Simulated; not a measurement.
# NiO: which magnetic order is lowest, part 2 of 2

Does NiO prefer parallel or opposed moments?

Plane-wave spin-polarised DFT; first run at PBE with U = 6 eV on Ni d; each input names its own settings.

So far, largest site moment (μB): step 2 (order 1, typed as ferro +) 1.72; step 3 (start 2: antiferro q=(0,1/2,1/2) +−) 1.72; step 4 (run 3 (antiferro q=(0,0,1/2) +−)) 1.65.

### Step 5. Start 4: ferro +

Level of this step: PBE with U = 6 eV on Ni d; plane-wave spin-polarised DFT, collinear, PAW, self-consistent single point; PAW set soft_1.

A self-consistent run from these starting moments shows which magnetic state they lead to.

An open shell under U can end in several orbital states, so this order is run again from the occupation matrices of the lowest run so far.

File input.yaml:

```yaml
crystal:
  lattice:
    - [0.0, 2.0859016414, 2.0859016414]
    - [2.0859016414, 0.0, 2.0859016414]
    - [2.0859016414, 2.0859016414, 0.0]
  atoms:
    - { symbol: Ni, position: [0.0, 0.0, 0.0], spin: 2.0 }
    - { symbol: O, position: [0.5, 0.5, 0.5] }
magnetization:
  spin_polarized: true
kpoints:
  mp_grid: { grid: [10, 10, 10] }
hamiltonian:
  xc: pbe
  hubbard:
    occupation_matrices:
      a0_more:
        matrix:
          - [0.9951, 0.0, 0.0, 0.0, 0.0]
          - [0.0, 0.998, 0.0, 0.0, 0.0]
          - [0.0, 0.0, 0.998, 0.0, 0.0]
          - [0.0, 0.0, 0.0, 0.9951, 0.0]
          - [0.0, 0.0, 0.0, 0.0, 0.998]
      a0_less:
        matrix:
          - [0.1751, 0.0, 0.0, 0.0, 0.0001]
          - [0.0, 0.9971, 0.0, -0.0001, 0.0]
          - [0.0, 0.0, 0.9971, 0.0001, 0.0]
          - [0.0, -0.0001, 0.0001, 0.1751, 0.0]
          - [0.0001, 0.0, 0.0, 0.0, 0.9971]
    sites:
      - { site: 0, l: d, u_eff: 6.0, starting_ns: [{ spin: up, occupation_matrix: a0_more }, { spin: down, occupation_matrix: a0_less }] }
    projectors: ortho-atomic
  pseudopotentials: { kind: paw, paw: { folder: soft_1 } }
scf:
  occupations: { method: fermi_dirac, width: 0.05 }
  lower_state_search: "off"
checkpoint:
  write: ground.run
  compress: false
  write_wavefunctions: false
  write_every: 100000
```

Command:

```console
$ dft run input.yaml --threads 4 --pin off --max-ram 8192MiB --backend cpu --events-out ev --progress --plain --runs-dir out
```

Numbers of over 12 decimals in the logs are rounded to 6 here.

Output:

```text
[...]
Per-site moments (μB) at R_I (Å): [(1.715526, 0.860434), (0.209220, 0.860434)]
Free energy (F): -6404.630534 eV
[...]
Internal energy: -6404.630534 eV  (E = F + TS)
E sigma→0 (E₀):  -6404.630534 eV
Fermi energy:    14.763768 eV
[...]
--- Specified on-site occupations, and those of the state reported ---
  electrons in the specified blocks: 8.3257 specified, 8.2882 found
[...]
Occupation matrices written to <dir>
[key lines of the parts left out:]
SCF converged after 11 iterations
Magnetization: 2.0000 μB (13.0000 up, 11.0000 down)
```

Elapsed: 1.8 s, on 4 threads of Intel Xeon 6975P-C (Granite Rapids), shared host; peak memory 0.46 GiB; 6.3 s of CPU time.

The run ends ferromagnetic, with moments up to 1.72 μB.

It ends on the same state as the earlier run of this order.

### Step 6. Run 5 (antiferro q=(0,1/2,1/2) +−)

The same order again, its shells started from the orbital state of the lowest run.

Changes to input.yaml since step 5:

```diff
@@ -3,6 +3,8 @@
     - [0.0, 2.0859016414, 2.0859016414]
-    - [2.0859016414, 0.0, 2.0859016414]
-    - [2.0859016414, 2.0859016414, 0.0]
+    - [4.1718032828, 0.0, 4.1718032828]
+    - [4.1718032828, 2.0859016414, 2.0859016414]
   atoms:
     - { symbol: Ni, position: [0.0, 0.0, 0.0], spin: 2.0 }
+    - { symbol: Ni, position: [0.0, 0.5, 0.0], spin: -2.0 }
+    - { symbol: O, position: [0.5, 0.0, 0.5] }
     - { symbol: O, position: [0.5, 0.5, 0.5] }
@@ -11,3 +13,3 @@
 kpoints:
-  mp_grid: { grid: [10, 10, 10] }
+  mp_grid: { grid: [10, 5, 10] }
 hamiltonian:
@@ -32,2 +34,3 @@
       - { site: 0, l: d, u_eff: 6.0, starting_ns: [{ spin: up, occupation_matrix: a0_more }, { spin: down, occupation_matrix: a0_less }] }
+      - { site: 1, l: d, u_eff: 6.0, starting_ns: [{ spin: up, occupation_matrix: a0_less }, { spin: down, occupation_matrix: a0_more }] }
     projectors: ortho-atomic
```

Output:

```text
[...]
Crystal: 4 atoms, lattice volume = 36.303 Å³
Basis set: ecut = 420 eV, 681 PW (Γ), FFT grids on a1, a2−a3, −a1+a3
Bands: 32, of which v1, the nominal top of the filled ones, is band 24 counted from 1 (23 counted from 0)
Symmetry: 2 space group operations
k-points: 252 of 500
[...]
Starting moments: Σ|m| = 4 μB on 2 of 4 sites
[...]
Free energy (F): -12809.240212 eV
[...]
Internal energy: -12809.240212 eV  (E = F + TS)
E sigma→0 (E₀):  -12809.240212 eV
Fermi energy:    14.900621 eV
[...]
--- Specified on-site occupations, and those of the state reported ---
  electrons in the specified blocks: 16.6514 specified, 16.5634 found
[...]
Occupation matrices written to <dir>
[key lines of the parts left out:]
SCF converged after 11 iterations
Magnetization: 0.0000 μB (24.0000 up, 24.0000 down)
```

Run time: 2.5 s. Hardware: 4 threads; peak memory 0.71 GiB; 9.1 s of CPU time.

The run ends antiferromagnetic, with moments up to 1.72 μB, 5.21 meV an atom above the first run in free energy.

It lies 0.0918 meV an atom below the earlier run of this order.

### Step 7. Ranking

Lowest of the starts tried; no proof of the ground state. Ranking, by row:

```tsv
typed order	final state	order kept	energy over the lowest (meV an atom)	energy (meV a magnetic atom)	largest moment (μB)	net moment (μB a cell)	atoms
antiferro q=(0,0,1/2) +-	antiferromagnetic	yes	0	0	1.655	0	4
ferro +	ferromagnetic	yes	54.37	108.7	1.716	2	2
antiferro q=(0,1/2,1/2) +-	antiferromagnetic	yes	59.68	119.4	1.723	0	4
```

### Step 8. Do the couplings give these energies?

Couplings from a run on the lowest state (constrained moments), the nearest shells, then any above a tenth of the largest J:

```tsv
pair	distance (Å)	mean J (meV)	range within the shell (meV)
Ni–Ni	2.95	0.539	0.21
Ni–Ni	4.17	-8.68	0
Ni–Ni	5.11	0.0112	0
Ni–Ni	5.90	-0.230	0
Ni–Ni	6.60	-0.0163	0
Ni–Ni	7.23	-0.00959	0
Ni–Ni	7.80	-7.0e-4	0
Ni–Ni	8.34	0.161	0
```

With E = −Σ J e·e over ordered pairs, summed pair by pair out to 8.85 Å, the orders cost (meV a magnetic atom):

```tsv
typed order	self-consistent	from the couplings
antiferro q=(0,0,1/2) +-	0.0	0.0
ferro +	108.7	99.3
antiferro q=(0,1/2,1/2) +-	119.4	107.5
```

### Step 9. Summary of results

```yaml
lowest_state_found: antiferromagnetic (typed antiferro q=(0,0,1/2) +−)
largest_site_moment_in_that_state: 1.65 μB
net_moment_a_cell_in_that_state: 0 μB
next_state: ferromagnetic, 109 meV a magnetic atom higher
```

**Reading.** Of the runs that finished, the antiferromagnetic state from the start «antiferro q=(0,0,1/2) +−» lies lowest, with moments up to 1.65 μB, 109 meV a magnetic atom below the next, a ferromagnetic state. The moments on Ni change by no more than 4 % between the orders, so they keep their size. The couplings rank the orders as the self-consistent runs do; the largest miss is 11.8 meV, on an order at 119 meV.

What this leaves open: Only 3 distinct collinear end states were compared; further patterns, canted and longer-period orders are not in the ranking. The cell is a database entry; whether it is the phase that this substance takes at low temperature was not checked, so the results belong to this structure alone. The program's own search for lower states was off in the run that this rests on.

[Logs and program files are shortened in this print: banners, set-up blocks, solver, clock and traceback lines can be left out without a mark of their own.]

[Logs are printed without paths, hosts, clocks, repeated set-up lines and the standing remarks that a program may print on its own settings, such as how far it seeks lower states.]

[Hosts, paths, dates, database ids (printed as entryN), source tags and the programs' standing remarks are cut or masked in the printed files.]

[Where a cell is said to come from a database of computed structures, the database is the Materials Project.]
